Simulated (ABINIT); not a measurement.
Planning a run of ABINIT 10.8.3 on FeS2 (Marcasite). The input:

```
acell 3*1.0 Angstrom
rprim 
  4.444600000000 0.000000000000 0.000000000000
  0.000000000000 5.424600000000 0.000000000000
  0.000000000000 0.000000000000 3.386400000000
ntypat 2
znucl 26 16
natom 6
typat 1 1 2 2 2 2
xred 
  0.000000000000 0.000000000000 0.000000000000
  0.500000000000 0.500000000000 0.500000000000
  0.200400000000 0.378700000000 0.000000000000
  0.799600000000 0.621300000000 0.000000000000
  0.700400000000 0.121300000000 0.500000000000
  0.299600000000 0.878700000000 0.500000000000
pp_dirpath "pseudos"
pseudos "Fe.upf, S.upf"
ecut 41
ngkpt 6 4 6
nshiftk 1
shiftk 0 0 0
kptopt 1
chksymbreak 0
nband 35
occopt 1
tolvrs 1e-10
nstep 60
prtwf 0
optforces 0
optstress 0
indata_prefix "in"
outdata_prefix "out"
tmpdata_prefix "tmp"
```

```sh
OMP_NUM_THREADS=1 mpirun -n 16 abinit run.abi > log
```

Estimate wall time and host memory on 16 MPI ranks of Arm Neoverse N1, shared host.

It took 82 s; on shared hardware allow 41 s to 2.7 min. Peak host memory was 1.5 GiB.

[Paths, hosts, dates, memory and timing lines, banners, echoed tables and standing remarks are left out of the program output.]

[Logs are printed without paths, hosts, clocks, repeated set-up lines and the standing remarks that a program may print on its own settings, such as how far it seeks lower states.]

[Runs of the session that timed out or met a known fault of the program may be left out.]

[Hosts, paths, dates, database ids (printed as entryN), source tags and the programs' standing remarks are cut or masked in the printed files.]

[G0W0 gaps are taken among the corrected bands and points alone; a level outside them can change the order at an edge.]

[Where the unnamed code stands beside ABINIT at settings called matched, ABINIT's density can come from a denser mesh and the files from another edition; pairs whose starting gaps differed by over 0.03 eV were left out, so agreement reads better than it is.]
